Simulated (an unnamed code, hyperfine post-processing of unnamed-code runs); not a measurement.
# Ba2Fe2Se2OF2: isotropic lines and sites in a paramagnetic 137Ba spectrum

Calculated values: DFT, PBEsol+U, plane-wave PAW, default files (PAW set soft_2), collinear spin, scalar-relativistic (unnamed code), contact and point-dipole shifts scaled to 320 K with Θ = 0 K (a pure Curie law); spin-only moments, above the ordering temperature.

```
Ba Se Fe F O
1.0
    -2.09730    2.09730    9.76100
     2.09730   -2.09730    9.76100
     2.09730    2.09730   -9.76100
Ba Se Fe F O
2 2 2 2 1
Direct
  0.32987 0.32987 0.00000
  0.67013 0.67013 0.00000
  0.90973 0.90973 0.00000
  0.09027 0.09027 0.00000
  0.50000 0.00000 0.50000
  0.00000 0.50000 0.50000
  0.75000 0.25000 0.50000
  0.25000 0.75000 0.50000
  0.50000 0.50000 0.00000
```

137Ba MAS at 9.4 T (44.8 MHz), 30 kHz, 320 K; contact and dipolar shift alone, no orbital or quadrupolar part; lines under 1.5 % of the strongest are left out. NMR lines, with heights relative to the strongest:

| position (ppm) | intensity |
| --- | --- |
| 21506.6 | 4.6 |
| 22176.6 | 51 |
| 22846.6 | 100 |
| 23516.6 | 26 |
| 24186.6 | 14 |
| 24856.6 | 2.0 |

Q: Find the isotropic shifts among the lines and assign them to the Ba sites.

Sidebands are spaced by 670 ppm (the spinning rate over the resonance of 44.8 MHz). An isotropic line need not be the tallest: it is the area-weighted centre of its own family of sidebands, and the one that stays put when the rate is changed. Isotropic shifts: 22847 ppm for atom 1 and the 1 atom equivalent to it (12 Fe through links of 80° (8), 90° (4) and 141° (8)), reduced anisotropy 1443 ppm.

Cost of the run (unnamed code, SCF and fields at the nuclei, PBEsol+U, spin-polarised, Ba2Fe2Se2OF2, 9 atoms, k-mesh 7×7×7, cutoff 420 eV): 54 s of wall time on 4 threads of Arm Neoverse V1, shared host.

[Logs are printed without paths, hosts, clocks, repeated set-up lines and the standing remarks that a program may print on its own settings, such as how far it seeks lower states.]

[Hosts, paths, dates, database ids (printed as entryN), source tags and the programs' standing remarks are cut or masked in the printed files.]
